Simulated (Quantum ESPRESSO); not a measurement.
# GaP (F-43m): converging a phonon run, part 2 of 4

Aim: how the phonons of GaP (F-43m) move with one setting, and at what cost.

Quantum ESPRESSO 7.5; DFT LDA, scalar-relativistic, plane waves, PseudoDojo norm-conserving pseudopotentials.

So far, gap on the k-mesh (eV): step 2 (a probe with smearing) 1.50; step 3 (relaxation) 1.44. The relaxed cell has a = 5.387 Å (conventional setting).

### 5. Linear response at Γ

At q = 0 one unit cell holds all displacements; symmetry groups them into irreducible representations that are solved one by one. The response to a field gives ε∞ and the Born charges, which polar modes need.

The input, ph.in:

```
phonons
&INPUTPH
  prefix = 'x'
  outdir = './tmp'
  fildyn = 'g.dyn'
  tr2_ph = 1.0d-18
  epsil  = .true.
/
0.000000000000 0.000000000000 0.000000000000
```

On the command line:

```bash
$ OMP_NUM_THREADS=1 mpirun -n 4 ph.x -nk 4 -in ph.in > ph.out
```

The program printed:

```text
[banners, grids, parts of the stress and lines that vanish by symmetry left out]
[banner, memory and clock lines left out]
Program PHONON v.7.5

     ./tmp/x.save/

     IMPORTANT: XC functional enforced from input :
     Exchange-correlation= PW
                           (   1   4   0   0   0   0   0)
     Any further DFT definition will be discarded
     Please, verify this is what you really want

     G-vector sticks info

     Reading collected, re-writing distributed wavefunctions in ./tmp/

     Number and degeneracy of irreps per q-point
       N         xq(1)         xq(2)         xq(3)   N irreps
       1   0.000000000   0.000000000   0.000000000       2
        3   3

     Calculation of q =    0.0000000   0.0000000   0.0000000

     phonons

     bravais-lattice index     =            2
     lattice parameter (alat)  =      10.1806  a.u.
     unit-cell volume          =     263.7881 (a.u.)^3
     number of atoms/cell      =            2
     number of atomic types    =            2
     kinetic-energy cut-off    =      88.0000  Ry
     charge density cut-off    =     352.0000  Ry
     convergence threshold     =      1.0E-18
     beta                      =       0.7000
     number of iterations used =            4
     Exchange-correlation= PW
                           (   1   4   0   0   0   0   0)

     celldm(1)=   10.18056  celldm(2)=    0.00000  celldm(3)=    0.00000
     celldm(4)=    0.00000  celldm(5)=    0.00000  celldm(6)=    0.00000

     crystal axes: (cart. coord. in units of alat)
               a(1) = ( -0.5000  0.0000  0.5000 )
               a(2) = (  0.0000  0.5000  0.5000 )
               a(3) = ( -0.5000  0.5000  0.0000 )

     reciprocal axes: (cart. coord. in units 2 pi/alat)
               b(1) = ( -1.0000 -1.0000  1.0000 )
               b(2) = (  1.0000  1.0000  1.0000 )
               b(3) = ( -1.0000  1.0000 -1.0000 )

     Atoms inside the unit cell:

     Cartesian axes

     site n.  atom      mass           positions (alat units)
        1  Ga     69.7230   tau(    1) = (    0.00000    0.00000    0.00000  )
        2  P      30.9738   tau(    2) = (   -0.25000    0.25000    0.25000  )

     Computing dynamical matrix for
                    q = (   0.0000000   0.0000000   0.0000000 )

     25 Sym.Ops. (with q -> -q+G )

     G cutoff =  924.1157  (  29603 G-vectors)     FFT grid: ( 45, 45, 45)
     number of k points=    29
                       cart. coord. in units 2pi/alat
        k(    1) = (   0.0000000   0.0000000   0.0000000), wk =   0.0039062
        k(    2) = (  -0.1250000   0.1250000  -0.1250000), wk =   0.0312500
        k(    3) = (  -0.2500000   0.2500000  -0.2500000), wk =   0.0312500
        [... further k-points left out ...]

     PseudoPot. # 1 for Ga read from file:
     ./pseudo/Ga.upf
     Pseudo is Norm-conserving + core correction, Zval = 13.0
     Using radial grid of 1858 points,  6 beta functions with:
                l(1) =   0
                l(2) =   0
                l(3) =   1
                l(4) =   1
                l(5) =   2
                l(6) =   2

     PseudoPot. # 2 for P  read from file:
     ./pseudo/P.upf
     Pseudo is Norm-conserving + core correction, Zval =  5.0
     Using radial grid of 1298 points,  6 beta functions with:
                l(1) =   0
                l(2) =   0
                l(3) =   1
                l(4) =   1
                l(5) =   2
                l(6) =   2

     Mode symmetry, T_d (-43m)  point group:

     Electric field:
     Dielectric constant
     Born effective charges as d Force / d E

     Atomic displacements:
     There are    2 irreducible representations

     Representation     1      3 modes -  To be done

     Representation     2      3 modes -  To be done

     Alpha used in Ewald sum =   2.8000

     Electric Fields Calculation

      iter #   1   av.it.:   8.6
      thresh= 1.000E-02 alpha_mix =  0.700 |ddv_scf|^2 =  8.080E-08

      iter #   2   av.it.:  16.6
      thresh= 2.843E-05 alpha_mix =  0.700 |ddv_scf|^2 =  5.938E-09

      iter #   3   av.it.:  16.4
      thresh= 7.706E-06 alpha_mix =  0.700 |ddv_scf|^2 =  5.089E-11

      iter #   4   av.it.:  17.4
      thresh= 7.134E-07 alpha_mix =  0.700 |ddv_scf|^2 =  4.524E-12

      iter #   5   av.it.:  17.1
      thresh= 2.127E-07 alpha_mix =  0.700 |ddv_scf|^2 =  1.497E-13

      iter #   6   av.it.:  15.8
      thresh= 3.869E-08 alpha_mix =  0.700 |ddv_scf|^2 =  2.797E-15

      iter #   7   av.it.:  16.7
      thresh= 5.289E-09 alpha_mix =  0.700 |ddv_scf|^2 =  7.612E-17

      iter #   8   av.it.:  17.4
      thresh= 8.725E-10 alpha_mix =  0.700 |ddv_scf|^2 =  9.066E-20

     End of electric fields calculation

          Dielectric constant in cartesian axis

          (      11.587027039      -0.000000000       0.000000000 )
          (      -0.000000000      11.587027039       0.000000000 )
          (      -0.000000000       0.000000000      11.587027039 )

          Effective charges (d Force / dE) in cartesian axis without acoustic sum rule applied (asr)

           atom    1  Ga    Mean Z*:        2.04118
      Ex  (        2.04118       -0.00000        0.00000 )
      Ey  (        0.00000        2.04118        0.00000 )
      Ez  (       -0.00000       -0.00000        2.04118 )
           atom    2  P     Mean Z*:       -2.16044
      Ex  (       -2.16044       -0.00000        0.00000 )
      Ey  (       -0.00000       -2.16044        0.00000 )
      Ez  (        0.00000        0.00000       -2.16044 )

          Effective charges Sum: Mean:       -0.11926
             -0.11926       -0.00000        0.00000
             -0.00000       -0.11926        0.00000
              0.00000        0.00000       -0.11926

          Effective charges (d Force / dE) in cartesian axis with asr applied:
           atom    1  Ga    Mean Z*:        2.10081
      E*x (        2.10081       -0.00000       -0.00000 )
      E*y (        0.00000        2.10081       -0.00000 )
      E*z (       -0.00000       -0.00000        2.10081 )
           atom    2  P     Mean Z*:       -2.10081
      E*x (       -2.10081        0.00000        0.00000 )
      E*y (       -0.00000       -2.10081        0.00000 )
      E*z (        0.00000        0.00000       -2.10081 )

     Representation #   1 modes #   1   2   3

     Self-consistent Calculation

      iter #   1   av.it.:   7.8
      thresh= 1.000E-02 alpha_mix =  0.700 |ddv_scf|^2 =  4.598E-08

      iter #   2   av.it.:  16.7
      thresh= 2.144E-05 alpha_mix =  0.700 |ddv_scf|^2 =  3.744E-09

      iter #   3   av.it.:  16.7
      thresh= 6.119E-06 alpha_mix =  0.700 |ddv_scf|^2 =  6.051E-11

      iter #   4   av.it.:  17.3
      thresh= 7.779E-07 alpha_mix =  0.700 |ddv_scf|^2 =  6.737E-12

      iter #   5   av.it.:  17.2
      thresh= 2.596E-07 alpha_mix =  0.700 |ddv_scf|^2 =  2.457E-14

      iter #   6   av.it.:  16.8
      thresh= 1.567E-08 alpha_mix =  0.700 |ddv_scf|^2 =  1.746E-16

[...]
End of self-consistent calculation

     Convergence has been achieved

     Representation #   2 modes #   4   5   6

     Self-consistent Calculation

[...]
iter #   3   av.it.:  17.6
      thresh= 8.680E-05 alpha_mix =  0.700 |ddv_scf|^2 =  6.709E-10

      iter #   4   av.it.:  17.6
      thresh= 2.590E-06 alpha_mix =  0.700 |ddv_scf|^2 =  1.539E-11

      iter #   5   av.it.:  17.2
      thresh= 3.923E-07 alpha_mix =  0.700 |ddv_scf|^2 =  1.993E-13

      iter #   6   av.it.:  17.1
      thresh= 4.465E-08 alpha_mix =  0.700 |ddv_scf|^2 =  5.090E-15

      iter #   7   av.it.:  16.6
      thresh= 7.134E-09 alpha_mix =  0.700 |ddv_scf|^2 =  1.674E-16

      iter #   8   av.it.:  17.3
      thresh= 1.294E-09 alpha_mix =  0.700 |ddv_scf|^2 =  2.774E-18

      iter #   9   av.it.:  16.9
      thresh= 1.666E-10 alpha_mix =  0.700 |ddv_scf|^2 =  5.280E-20

     End of self-consistent calculation

     Convergence has been achieved

     Number of q in the star =    1
     List of q in the star:
          1   0.000000000   0.000000000   0.000000000

          Dielectric constant in cartesian axis

          (      11.587027039      -0.000000000       0.000000000 )
          (      -0.000000000      11.587027039       0.000000000 )
          (      -0.000000000       0.000000000      11.587027039 )

          Effective charges (d Force / dE) in cartesian axis without acoustic sum rule applied (asr)

           atom    1  Ga    Mean Z*:        2.04118
      Ex  (        2.04118       -0.00000        0.00000 )
      Ey  (        0.00000        2.04118        0.00000 )
      Ez  (       -0.00000       -0.00000        2.04118 )
           atom    2  P     Mean Z*:       -2.16044
      Ex  (       -2.16044       -0.00000        0.00000 )
      Ey  (       -0.00000       -2.16044        0.00000 )
      Ez  (        0.00000        0.00000       -2.16044 )

          Effective charges Sum: Mean:       -0.11926
             -0.11926       -0.00000        0.00000
             -0.00000       -0.11926        0.00000
              0.00000        0.00000       -0.11926

          Effective charges (d Force / dE) in cartesian axis with asr applied:
           atom    1  Ga    Mean Z*:        2.10081
      E*x (        2.10081       -0.00000       -0.00000 )
      E*y (        0.00000        2.10081       -0.00000 )
      E*z (       -0.00000       -0.00000        2.10081 )
           atom    2  P     Mean Z*:       -2.10081
      E*x (       -2.10081        0.00000        0.00000 )
      E*y (       -0.00000       -2.10081        0.00000 )
      E*z (        0.00000        0.00000       -2.10081 )

     Diagonalizing the dynamical matrix

     q = (    0.000000000   0.000000000   0.000000000 )

 **************************************************************************
     freq (    1) =       0.094257 [THz] =       3.144084 [cm-1]
     freq (    2) =       0.094257 [THz] =       3.144084 [cm-1]
     freq (    3) =       0.094257 [THz] =       3.144084 [cm-1]
     freq (    4) =      10.950761 [THz] =     365.278079 [cm-1]
     freq (    5) =      10.950761 [THz] =     365.278079 [cm-1]
     freq (    6) =      10.950761 [THz] =     365.278079 [cm-1]
 **************************************************************************

     Mode symmetry, T_d (-43m)  point group:

     freq (   1-   3) =          3.1  [cm-1]   --> T_2  G_15 P_4   I+R
     freq (   4-   6) =        365.3  [cm-1]   --> T_2  G_15 P_4   I+R
```

It took 3.6 min on 4 MPI ranks of Arm Neoverse V1, shared host.

Numbers from this step:

```
miss of the charge sum rule                                       : 0.1193 e
largest acoustic frequency at the zone centre before the sum rule : 3.14 cm⁻¹
highest optical zone-centre mode (no LO-TO term)                  : 365.3 cm⁻¹
lowest optical zone-centre mode                                   : 365.3 cm⁻¹
mean high-frequency dielectric constant                           : 11.59
largest Born charge in size (third of the trace)                  : 2.160 e
```

Born charge (rows field, columns displacement), before the sum rule (e), principal values of the symmetric part by kind of site:

```csv
atom,atoms with these values,low,middle,high,mean
Ga1,1,2.04,2.04,2.04,2.04
P2,1,-2.16,-2.16,-2.16,-2.16
```

In full for Ga1:

```
2.04 0.00 0.00
0.00 2.04 0.00
0.00 0.00 2.04
```

High-frequency dielectric tensor:

```
11.59  0.00  0.00
 0.00 11.59  0.00
 0.00  0.00 11.59
```

The acoustic modes at Γ come out as far as 3.1 cm⁻¹ from zero, where they should vanish, a small numerical error; the Born charges miss their sum rule by 0.12 e, too much: mesh or cutoff is short for the field response.

### 6. Modes with the sum rule

A rigid shift of the crystal must cost nothing, but grids and finite bases break this; the acoustic sum rule is imposed before the matrix is diagonalised again. With Born charges the intensities follow, and the static dielectric tensor.

The input, dynmat.in:

```
&INPUT
  fildyn = 'g.dyn'
  asr    = 'simple'
  fileig = 'dynmat.eig'
  lperm  = .true.
/
```

On the command line:

```bash
$ dynmat.x -in dynmat.in > dynmat.out
```

The program printed:

```text
[banner, memory and clock lines left out]
Program DYNMAT v.7.5

     Reading Dynamical Matrix from file g.dyn
     ...Force constants read
     ...epsilon and Z* read
     A direction for q was not specified:TO-LO splitting will be absent

     Polarizability (A^3 units)
     multiply by 0.220799 for Clausius-Mossotti correction
        32.932348   -0.000000   -0.000000
        -0.000000   32.932348    0.000000
         0.000000    0.000000   32.932348

     IR activities are in (D/A)^2/amu units

# mode   [cm-1]    [THz]      IR
    1     -0.00   -0.0000    0.0000
    2      0.00    0.0000    0.0000
    3      0.00    0.0000    0.0000
    4    365.27   10.9506    4.7478
    5    365.27   10.9506    4.7478
    6    365.27   10.9506    4.7478

Electronic dielectric permittivity tensor (relative, adimensional)
        11.587027   -0.000000   -0.000000
        -0.000000   11.587027    0.000000
         0.000000    0.000000   11.587027

 ... with zone-center polar mode contributions
        13.528583   -0.000000   -0.000000
        -0.000000   13.528583    0.000000
        -0.000000    0.000000   13.528583
```

Run time: 0.46 s. Hardware: 1 thread.

This step gave:

| Item | Value |
| --- | --- |
| mean static dielectric constant | 13.53 |

Unit eigenvectors of the mass-weighted matrix after the sum rule; no LO-TO term. Modes at Γ, with each element's share of the kinetic energy:

```
mode  frequency (cm⁻¹)  symmetry  Ga %  P %
   1               0.0  acoustic    69   31
   2               0.0  acoustic    69   31
   3               0.0  acoustic    69   31
   4             365.3        T2    31   69
   5             365.3        T2    31   69
   6             365.3        T2    31   69
```

Displacements in mode 5 (365.3 cm⁻¹), the largest set to 1:
```
Ga1  0.00 -0.44  0.00
P2   0.00  1.00  0.00
```

Degenerate modes summed, no LO-TO term. Lines of the infrared spectrum (strongest = 100):

```csv
position (cm⁻¹),lines merged,label,"IR intensity, relative"
365,3,T2,100
```

Static dielectric tensor (ions relaxed, fixed cell):

```
13.53  0.00  0.00
 0.00 13.53  0.00
 0.00  0.00 13.53
```

The rule moves no optical mode by more than 0.1 cm⁻¹.

### 7. Modes along a direction of q (1 0 0)

A longitudinal polar mode sets up a macroscopic field that stiffens it; the term hangs on the direction from which q goes to zero.

The input, dynmat.in:

```
&INPUT
  fildyn = 'g.dyn'
  asr    = 'simple'
  fileig = 'dynmat.eig'
  q(1)   = 1.0
  q(2)   = 0.0
  q(3)   = 0.0
/
```

On the command line:

```bash
$ dynmat.x -in dynmat.in > dynmat.out
```

The program printed:

```text
[banner, memory and clock lines left out]
Program DYNMAT v.7.5

     Reading Dynamical Matrix from file g.dyn
     ...Force constants read
     ...epsilon and Z* read

     Polarizability (A^3 units)
     multiply by 0.220799 for Clausius-Mossotti correction
        32.932348   -0.000000   -0.000000
        -0.000000   32.932348    0.000000
         0.000000    0.000000   32.932348

     IR activities are in (D/A)^2/amu units

# mode   [cm-1]    [THz]      IR
    1     -0.00   -0.0000    0.0000
    2      0.00    0.0000    0.0000
    3      0.00    0.0000    0.0000
    4    365.27   10.9506    4.7478
    5    365.27   10.9506    4.7478
    6    394.69   11.8325    4.7478
```

The job ended after 0.45 s (1 thread).

Numbers from this step:

```yaml
highest_mode_moved_by_the_lo_to_term: 394.7 cm⁻¹
```

Zone-centre frequencies as printed; negative means imaginary. Modes:

```csv
mode,frequency (cm⁻¹)
1,0
2,0
3,0
4,365.3
5,365.3
6,394.7
```

The field moves one mode, from 365 to 395 cm⁻¹; the others stay.

### 8. Self-consistent run for the response, k mesh 4×4×4

The response is a sum over the zone, so the k mesh is scanned at a fixed cell.

The input, scf.in:

```
&CONTROL
  calculation = 'scf'
  prefix      = 'x'
  outdir      = './tmp'
  pseudo_dir  = './pseudo'
  tprnfor     = .true.
  tstress     = .true.
/
&SYSTEM
  ibrav       = 2
  celldm(1)   = 10.18056104
  nat         = 2
  ntyp        = 2
  ecutwfc     = 88.0
  occupations = 'fixed'
  nbnd        = 11
/
&ELECTRONS
  conv_thr         = 1.0d-12
  mixing_beta      = 0.7
  electron_maxstep = 100
/
ATOMIC_SPECIES
 Ga     69.7230  Ga.upf
 P      30.9738  P.upf
ATOMIC_POSITIONS crystal
 Ga     0.000000000   0.000000000   0.000000000
 P      0.250000000   0.250000000   0.250000000
K_POINTS automatic
 4 4 4 0 0 0
```

On the command line:

```bash
$ OMP_NUM_THREADS=1 mpirun -n 4 pw.x -nk 4 -in scf.in > scf.out
```

The program printed:

```text
[banners, grids, parts of the stress and lines that vanish by symmetry left out]
[banner, memory and clock lines left out]
Program PWSCF v.7.5

[...]
kinetic-energy cutoff     =      88.0000  Ry
     charge density cutoff     =     352.0000  Ry
     scf convergence threshold =      1.0E-12
[...]
Exchange-correlation= SLA  PW   NOGX NOGC
                           (   1   4   0   0   0   0   0)
[...]
24 Sym. Ops. (no inversion) found
[...]
number of k points=     8
[...]
End of self-consistent calculation
[...]
highest occupied, lowest unoccupied level (ev):     7.8740    9.2730
!    total energy              =    -166.68730809 Ry
[...]
convergence has been achieved in  11 iterations
[...]
atom    1 type  1   force =     0.00000000   -0.00000000    0.00000000
     atom    2 type  2   force =    -0.00000000    0.00000000   -0.00000000
     Total force =     0.000000     Total SCF correction =     0.000000
[...]
total   stress  (Ry/bohr**3)                   (kbar)     P=        4.56
[...]
XML data file, charge density, pseudopotentials, collected wavefunctions
```

Run time: 3.2 s. Hardware: 4 MPI ranks; 13 s of CPU time.

### 9. Zone-centre response, k mesh 4×4×4

It starts from a fresh copy of the ground state of step 8.

Changes to ph.in since step 5:

```diff
@@ -4,3 +4,3 @@
   outdir = './tmp'
-  fildyn = 'g.dyn'
+  fildyn = 's.dyn'
   tr2_ph = 1.0d-18
```

On the command line:

```bash
$ OMP_NUM_THREADS=1 mpirun -n 4 ph.x -nk 4 -in ph.in > ph.out
```

The program printed:

```text
[banners, grids, parts of the stress and lines that vanish by symmetry left out]
[banner, memory and clock lines left out]
Program PHONON v.7.5

[...]
Exchange-correlation= PW
                           (   1   4   0   0   0   0   0)
[...]
kinetic-energy cut-off    =      88.0000  Ry
     charge density cut-off    =     352.0000  Ry
     convergence threshold     =      1.0E-18
[...]
Exchange-correlation= PW
                           (   1   4   0   0   0   0   0)
[...]
q = (   0.0000000   0.0000000   0.0000000 )
     25 Sym.Ops. (with q -> -q+G )
     G cutoff =  924.1157  (  29603 G-vectors)     FFT grid: ( 45, 45, 45)
     number of k points=     8
[...]
Mode symmetry, T_d (-43m)  point group:
[...]
Dielectric constant
[...]
End of electric fields calculation
          Dielectric constant in cartesian axis
          (      20.265357051       0.000000000       0.000000000 )
[...]
Ey  (       -0.00000        1.91962       -0.00000 )
      Ez  (        0.00000        0.00000        1.91962 )
           atom    2  P     Mean Z*:       -3.75265
      Ex  (       -3.75265       -0.00000       -0.00000 )
      Ey  (       -0.00000       -3.75265        0.00000 )
      Ez  (       -0.00000        0.00000       -3.75265 )
          Effective charges Sum: Mean:       -1.83303
[...]
Effective charges (d Force / dE) in cartesian axis with asr applied:
           atom    1  Ga    Mean Z*:        2.83613
[...]
atom    2  P     Mean Z*:       -2.83613
[...]
q = (    0.000000000   0.000000000   0.000000000 )
[...]
freq (    1) =       0.079912 [THz] =       2.665583 [cm-1]
     freq (    2) =       0.079912 [THz] =       2.665583 [cm-1]
     freq (    3) =       0.079912 [THz] =       2.665583 [cm-1]
     freq (    4) =      11.027489 [THz] =     367.837438 [cm-1]
     freq (    5) =      11.027489 [THz] =     367.837438 [cm-1]
     freq (    6) =      11.027489 [THz] =     367.837438 [cm-1]
[...]
Mode symmetry, T_d (-43m)  point group:
     freq (   1-   3) =          2.7  [cm-1]   --> T_2  G_15 P_4   I+R
     freq (   4-   6) =        367.8  [cm-1]   --> T_2  G_15 P_4   I+R
```

Elapsed: 58 s, on 4 MPI ranks.

### 10. Ground state, k mesh 6×6×6

Changes to scf.in since step 8:

```diff
@@ -29,2 +29,2 @@
 K_POINTS automatic
- 4 4 4 0 0 0
+ 6 6 6 0 0 0
```

On the command line:

```bash
$ OMP_NUM_THREADS=1 mpirun -n 4 pw.x -nk 4 -in scf.in > scf.out
```

The program printed:

```text
[banners, grids, parts of the stress and lines that vanish by symmetry left out]
[banner, memory and clock lines left out]
Program PWSCF v.7.5

[...]
kinetic-energy cutoff     =      88.0000  Ry
     charge density cutoff     =     352.0000  Ry
     scf convergence threshold =      1.0E-12
[...]
Exchange-correlation= SLA  PW   NOGX NOGC
                           (   1   4   0   0   0   0   0)
[...]
24 Sym. Ops. (no inversion) found
[...]
number of k points=    16
[...]
End of self-consistent calculation
[...]
highest occupied, lowest unoccupied level (ev):     7.8331    9.2650
!    total energy              =    -166.69755251 Ry
[...]
convergence has been achieved in   9 iterations
[...]
atom    1 type  1   force =    -0.00000000    0.00000000   -0.00000000
     atom    2 type  2   force =     0.00000000   -0.00000000    0.00000000
     Total force =     0.000000     Total SCF correction =     0.000000
[...]
total   stress  (Ry/bohr**3)                   (kbar)     P=        0.30
[...]
XML data file, charge density, pseudopotentials, collected wavefunctions
```

Run time: 4.5 s. Hardware: 4 MPI ranks.

[end of part 2 of 4]

[Host names and launcher messages were left out of these logs when they were recorded.]

[Logs are printed without paths, hosts, clocks, repeated set-up lines and the standing remarks that a program may print on its own settings, such as how far it seeks lower states.]

[Hosts, paths, dates, database ids (printed as entryN), source tags and the programs' standing remarks are cut or masked in the printed files.]
